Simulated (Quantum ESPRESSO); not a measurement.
# Angle-resolved view of monolayer AsP, part 8 of 10

Wanted: the bands by layer, the work function or ionisation potential, and valence spectra of monolayer AsP.

Quantum ESPRESSO 7.5; DFT, PBEsol, plane waves, ultrasoft GBRV pseudopotentials, scalar-relativistic (the session's first sound run).

So far, work function, upper face (eV): step 5 (planar potential and vacuum level) 4.08; step 9 (with spin–orbit coupling: planar potential) 4.09.

## 10. With spin–orbit coupling

Level of this step: DFT, PBEsol, plane waves, norm-conserving PseudoDojo pseudopotentials, with spin-orbit coupling (Quantum ESPRESSO).

The bands are solved at chosen points on the fixed potential.

Contents of bands.in:

```
&control
  calculation = 'bands'
  prefix = 'pes'
  outdir = './tmp'
  pseudo_dir = './pp'
  verbosity = 'high'
/
&system
  ibrav = 0
  nat = 4
  ntyp = 2
  ecutwfc = 84.0
  ecutrho = 336.0
  occupations = 'smearing'
  nbnd = 56
  smearing = 'fd'
  degauss = 0.00147
  noncolin = .true.
  lspinorb = .true.
/
&electrons
  conv_thr = 2.4e-08
  mixing_beta = 0.3
  electron_maxstep = 120
  mixing_mode = 'local-TF'
  diago_full_acc = .true.
/
ATOMIC_SPECIES
As 74.9216 As.upf
P 30.9738 P.upf
CELL_PARAMETERS angstrom
 3.533774660 0.000000000 0.000000000
 0.000000000 4.118284280 0.000000000
 0.000000000 0.000000000 17.386144490
ATOMIC_POSITIONS crystal
As 0.000000000 0.381617400 0.570269050
P 0.500000000 -0.002217680 0.562076740
P 0.500000000 0.905122520 0.437923330
As 0.000000000 0.521287880 0.429730890
K_POINTS crystal
61
 0.50000000 0.00000000 0.00000000 1
 0.46666667 0.00000000 0.00000000 1
 0.43333333 0.00000000 0.00000000 1
 0.40000000 0.00000000 0.00000000 1
 0.36666667 0.00000000 0.00000000 1
 0.33333333 0.00000000 0.00000000 1
 ! [... 53 more points ...]
 0.50000000 0.03333333 0.00000000 1
 0.50000000 0.00000000 0.00000000 1
```

Started as:

```
$ OMP_NUM_THREADS=1 mpirun -n 4 pw.x -nk 4 -in bands.in > bands.out
```

Output:

```text
[banner, memory and clock lines left out]
Program PWSCF v.7.5 starts

          URL

     Atomic positions and unit cell read from directory:
     ./tmp/pes.save/

     Message from routine setup:
     using ibrav=0 with symmetry is DISCOURAGED, use correct ibrav instead

     G-vector sticks info

     bravais-lattice index     =            0
     lattice parameter (alat)  =       6.6779  a.u.
     unit-cell volume          =    1707.4778 (a.u.)^3
     number of atoms/cell      =            4
     number of atomic types    =            2
     number of electrons       =        40.00
     number of Kohn-Sham states=           56
     kinetic-energy cutoff     =      84.0000  Ry
     charge density cutoff     =     336.0000  Ry
     Exchange-correlation= PBESOL
                           (   1   4  10   8   0   0   0)
     Non magnetic calculation with spin-orbit

     celldm(1)=   6.677866  celldm(2)=   0.000000  celldm(3)=   0.000000
     celldm(4)=   0.000000  celldm(5)=   0.000000  celldm(6)=   0.000000

     crystal axes: (cart. coord. in units of alat)
               a(1) = (   1.000000   0.000000   0.000000 )
               a(2) = (   0.000000   1.165407   0.000000 )
               a(3) = (   0.000000   0.000000   4.919992 )

     reciprocal axes: (cart. coord. in units 2 pi/alat)
               b(1) = (  1.000000  0.000000  0.000000 )
               b(2) = (  0.000000  0.858070  0.000000 )
               b(3) = (  0.000000  0.000000  0.203252 )

     PseudoPot. # 1 for As read from file:
     ./pp/As.upf
     Pseudo is Norm-conserving + core correction, Zval = 15.0
     Generated using ONCVPSP code by D. R. Hamann
     Using radial grid of 1358 points, 10 beta functions with:
                l(1) =   0
                l(2) =   0
                l(3) =   1
                l(4) =   1
                l(5) =   1
                l(6) =   1
                l(7) =   2
                l(8) =   2
                l(9) =   2
               l(10) =   2

     PseudoPot. # 2 for P  read from file:
     ./pp/P.upf
     Pseudo is Norm-conserving + core correction, Zval =  5.0
     Generated using ONCVPSP code by D. R. Hamann
     Using radial grid of 1298 points, 10 beta functions with:
                l(1) =   0
                l(2) =   0
                l(3) =   1
                l(4) =   1
                l(5) =   1
                l(6) =   1
                l(7) =   2
                l(8) =   2
                l(9) =   2
               l(10) =   2

     atomic species   valence    mass     pseudopotential
     As               15.00    74.92160     As( 1.00)
     P                 5.00    30.97380     P ( 1.00)

      2 Sym. Ops. (no inversion) found

                                    s                        frac. trans.

      isym =  1     identity

 cryst.   s( 1) = (     1          0          0      )
                  (     0          1          0      )
                  (     0          0          1      )

 cart.    s( 1) = (  1.0000000  0.0000000  0.0000000 )
                  (  0.0000000  1.0000000  0.0000000 )
                  (  0.0000000  0.0000000  1.0000000 )

      isym =  2     inv. 180 deg rotation - cart. axis [1,0,0]

 cryst.   s( 2) = (    -1          0          0      )
                  (     0          1          0      )
                  (     0          0          1      )

 cart.    s( 2) = ( -1.0000000  0.0000000  0.0000000 )
                  (  0.0000000  1.0000000  0.0000000 )
                  (  0.0000000  0.0000000  1.0000000 )

   Cartesian axes

     site n.     atom                  positions (alat units)
         1        As     tau(   1) = (   0.0000000   0.4447394   2.8057194  )
         2        P      tau(   2) = (   0.5000000  -0.0025845   2.7654133  )
         3        P      tau(   3) = (   0.5000000   1.0548358   2.1545795  )
         4        As     tau(   4) = (   0.0000000   0.6075123   2.1142727  )

   Crystallographic axes

     site n.     atom                  positions (cryst. coord.)
         1        As     tau(   1) = (  0.0000000  0.3816174  0.5702690  )
         2        P      tau(   2) = (  0.5000000 -0.0022177  0.5620767  )
         3        P      tau(   3) = (  0.5000000  0.9051225  0.4379233  )
         4        As     tau(   4) = (  0.0000000  0.5212879  0.4297309  )

     number of k points=    61  Fermi-Dirac smearing, width (Ry)=  0.0015
                       cart. coord. in units 2pi/alat
        k(    1) = (   0.5000000   0.0000000   0.0000000), wk =   0.0163934
        k(    2) = (   0.4666667   0.0000000   0.0000000), wk =   0.0163934
        k(    3) = (   0.4333333   0.0000000   0.0000000), wk =   0.0163934
        k(    4) = (   0.4000000   0.0000000   0.0000000), wk =   0.0163934
        k(    5) = (   0.3666667   0.0000000   0.0000000), wk =   0.0163934
        k(    6) = (   0.3333333   0.0000000   0.0000000), wk =   0.0163934
        k(    7) = (   0.3000000   0.0000000   0.0000000), wk =   0.0163934
        k(    8) = (   0.2666667   0.0000000   0.0000000), wk =   0.0163934
        k(    9) = (   0.2333333   0.0000000   0.0000000), wk =   0.0163934
        k(   10) = (   0.2000000   0.0000000   0.0000000), wk =   0.0163934
        k(   11) = (   0.1666667   0.0000000   0.0000000), wk =   0.0163934
        k(   12) = (   0.1333333   0.0000000   0.0000000), wk =   0.0163934
        k(   13) = (   0.1000000   0.0000000   0.0000000), wk =   0.0163934
        k(   14) = (   0.0666667   0.0000000   0.0000000), wk =   0.0163934
        k(   15) = (   0.0333333   0.0000000   0.0000000), wk =   0.0163934
        k(   16) = (   0.0000000   0.0000000   0.0000000), wk =   0.0163934
[...]
cryst. coord.
[...]
k(   54) = (   0.5000000   0.2333333   0.0000000), wk =   0.0163934
        k(   55) = (   0.5000000   0.2000000   0.0000000), wk =   0.0163934
        k(   56) = (   0.5000000   0.1666667   0.0000000), wk =   0.0163934
        k(   57) = (   0.5000000   0.1333333   0.0000000), wk =   0.0163934
        k(   58) = (   0.5000000   0.1000000   0.0000000), wk =   0.0163934
        k(   59) = (   0.5000000   0.0666667   0.0000000), wk =   0.0163934
        k(   60) = (   0.5000000   0.0333333   0.0000000), wk =   0.0163934
        k(   61) = (   0.5000000   0.0000000   0.0000000), wk =   0.0163934

     Dense  grid:   177585 G-vectors     FFT dimensions: (  40,  45, 192)

     Dynamical RAM for                 wfc:      37.94 MB

     Dynamical RAM for     wfc (w. buffer):      37.94 MB

     Dynamical RAM for           str. fact:       5.42 MB

     Dynamical RAM for           local pot:       0.00 MB

     Dynamical RAM for          nlocal pot:      46.07 MB

     Dynamical RAM for                qrad:       7.71 MB

     Dynamical RAM for          rho,v,vnew:      64.16 MB

     Dynamical RAM for           G-vectors:      11.52 MB

     Dynamical RAM for          h,s,v(r/c):       0.57 MB

     Dynamical RAM for          <psi|beta>:       0.23 MB

     Dynamical RAM for                 psi:      75.87 MB

     Dynamical RAM for                hpsi:      75.87 MB

     Dynamical RAM for      wfcinit/wfcrot:      56.98 MB

     The potential is recalculated from file :
     ./tmp/pes.save/charge-density

     Starting wfcs are   52 randomized atomic wfcs +    4 random wfcs

     Band Structure Calculation
     Davidson diagonalization with overlap

     Computing kpt #:     1  of    16 on this pool

     Computing kpt #:     2  of    16 on this pool

     Computing kpt #:     3  of    16 on this pool

     Computing kpt #:     4  of    16 on this pool

     Computing kpt #:     5  of    16 on this pool

     Computing kpt #:     6  of    16 on this pool

     Computing kpt #:     7  of    16 on this pool

     Computing kpt #:     8  of    16 on this pool

     Computing kpt #:     9  of    16 on this pool

     Computing kpt #:    10  of    16 on this pool

     Computing kpt #:    11  of    16 on this pool

     Computing kpt #:    12  of    16 on this pool

     Computing kpt #:    13  of    16 on this pool

     Computing kpt #:    14  of    16 on this pool

     Computing kpt #:    15  of    16 on this pool

     Computing kpt #:    16  of    16 on this pool

     ethr =  6.00E-11,  avg # of iterations = 48.7

     End of band structure calculation

          k = 0.5000 0.0000 0.0000 ( 22268 PWs)   bands (ev):

   -36.5276 -36.5276 -36.5228 -36.5228 -36.4624 -36.4624 -36.4517 -36.4517
   -35.8116 -35.8116 -35.8108 -35.8108 -35.7667 -35.7667 -35.7427 -35.7427
   -35.7173 -35.7173 -35.7169 -35.7169 -12.6918 -12.6918 -12.6352 -12.6352
   -10.2423 -10.2423  -9.4597  -9.4597  -4.4328  -4.4328  -3.4571  -3.4571
    -2.8198  -2.8198  -2.6474  -2.6474  -2.3390  -2.3390  -1.7106  -1.7106
     1.1074   1.1074   1.1415   1.1415   1.1551   1.1551   1.3415   1.3415
     2.3736   2.3736   2.9805   2.9805   6.1386   6.1386   6.6337   6.6337

          k = 0.4667 0.0000 0.0000 ( 22244 PWs)   bands (ev):

   -36.5277 -36.5277 -36.5228 -36.5228 -36.4624 -36.4624 -36.4517 -36.4517
   -35.8117 -35.8117 -35.8108 -35.8108 -35.7667 -35.7667 -35.7427 -35.7427
   -35.7173 -35.7173 -35.7169 -35.7169 -12.9747 -12.9747 -12.3383 -12.3383
   -10.3647 -10.3647  -9.3181  -9.3181  -4.4649  -4.4649  -3.4922  -3.4922
    -2.8957  -2.8957  -2.6060  -2.6060  -2.2895  -2.2895  -1.6786  -1.6786
     0.8893   0.8893   1.0891   1.0891   1.3934   1.3934   1.4918   1.4918
     2.2472   2.2472   3.1193   3.1193   6.0296   6.0296   6.6470   6.6470

          k = 0.4333 0.0000 0.0000 ( 22254 PWs)   bands (ev):

   -36.5277 -36.5277 -36.5228 -36.5228 -36.4624 -36.4624 -36.4517 -36.4517
   -35.8117 -35.8117 -35.8108 -35.8108 -35.7667 -35.7667 -35.7427 -35.7427
[...]
k = 0.4000 0.0000 0.0000 ( 22198 PWs)   bands (ev):

[...]
k = 0.3667 0.0000 0.0000 ( 22226 PWs)   bands (ev):

[...]
k = 0.3333 0.0000 0.0000 ( 22224 PWs)   bands (ev):

[...]
k = 0.3000 0.0000 0.0000 ( 22212 PWs)   bands (ev):

[...]
k = 0.2667 0.0000 0.0000 ( 22188 PWs)   bands (ev):

[...]
k = 0.2333 0.0000 0.0000 ( 22187 PWs)   bands (ev):

[...]
k = 0.2000 0.0000 0.0000 ( 22211 PWs)   bands (ev):

[...]
k = 0.1667 0.0000 0.0000 ( 22213 PWs)   bands (ev):

[...]
k = 0.1333 0.0000 0.0000 ( 22183 PWs)   bands (ev):

[...]
k = 0.1000 0.0000 0.0000 ( 22203 PWs)   bands (ev):

[...]
k = 0.0667 0.0000 0.0000 ( 22197 PWs)   bands (ev):

[...]
k = 0.0333 0.0000 0.0000 ( 22189 PWs)   bands (ev):

[...]
k = 0.0000 0.0000 0.0000 ( 22195 PWs)   bands (ev):

[...]
k = 0.5000 0.2002 0.0000 ( 22218 PWs)   bands (ev):

[...]
k = 0.5000 0.1716 0.0000 ( 22248 PWs)   bands (ev):

[...]
k = 0.5000 0.1430 0.0000 ( 22280 PWs)   bands (ev):

[...]
k = 0.5000 0.1144 0.0000 ( 22272 PWs)   bands (ev):

[...]
k = 0.5000 0.0858 0.0000 ( 22252 PWs)   bands (ev):

[...]
k = 0.5000 0.0572 0.0000 ( 22226 PWs)   bands (ev):

[...]
k = 0.5000 0.0286 0.0000 ( 22254 PWs)   bands (ev):

[...]
2.3753   2.3753   2.9835   2.9835   6.1158   6.1158   6.6251   6.6251

          k = 0.5000 0.0000 0.0000 ( 22268 PWs)   bands (ev):

   -36.5276 -36.5276 -36.5228 -36.5228 -36.4624 -36.4624 -36.4517 -36.4517
   -35.8116 -35.8116 -35.8108 -35.8108 -35.7667 -35.7667 -35.7427 -35.7427
   -35.7173 -35.7173 -35.7169 -35.7169 -12.6918 -12.6918 -12.6352 -12.6352
   -10.2423 -10.2423  -9.4597  -9.4597  -4.4328  -4.4328  -3.4571  -3.4571
    -2.8198  -2.8198  -2.6474  -2.6474  -2.3390  -2.3390  -1.7106  -1.7106
     1.1074   1.1074   1.1415   1.1415   1.1551   1.1551   1.3415   1.3415
     2.3736   2.3736   2.9805   2.9805   6.1386   6.1386   6.6337   6.6337

     XML data file, pseudopotentials, collected wavefunctions

                                        0.00s GPU  (     955 calls)
```

It took 9.3 min on 4 MPI ranks of Arm Neoverse V2, shared host.

The electronic bands at the labelled points (eV, zero at the Fermi level; # counts the bands kept):

```csv
point,#7,#8,#9,#10,#11,#12,#13,#14
X,-2.55,-2.55,-1.92,-1.92,0.89,0.89,0.93,0.93
0.47 of the way,-2.13,-2.13,-1.25,-1.25,0.65,0.65,0.96,0.96
Γ,-2.17,-2.17,-0.36,-0.36,-0.09,-0.09,1.16,1.16
0.47 of the way,-1.69,-1.69,-0.86,-0.86,0.66,0.66,1.46,1.46
Y,-1.16,-1.16,-0.69,-0.69,1.04,1.04,1.59,1.59
0.53 of the way,-2.38,-2.38,-2.21,-2.21,2.07,2.07,2.78,2.78
S,-2.50,-2.50,-2.17,-2.17,1.79,1.79,2.36,2.36
0.47 of the way,-2.36,-2.36,-2.29,-2.29,1.98,1.98,2.13,2.13
X,-2.55,-2.55,-1.92,-1.92,0.89,0.89,0.93,0.93
```

Of the bands kept, 4 cross the Fermi level on this path (spinor bands, one electron each).

(Continued in part 9 of 10.)

[Logs are printed without paths, hosts, clocks, repeated set-up lines and the standing remarks that a program may print on its own settings, such as how far it seeks lower states.]

[Hosts, paths, dates, database ids (printed as entryN), source tags and the programs' standing remarks are cut or masked in the printed files.]

[Maps of the electrostatic potential energy from the unnamed code leave out the sawtooth potential of an applied field or a dipole correction, so their vacuum need not be flat; work functions include it.]
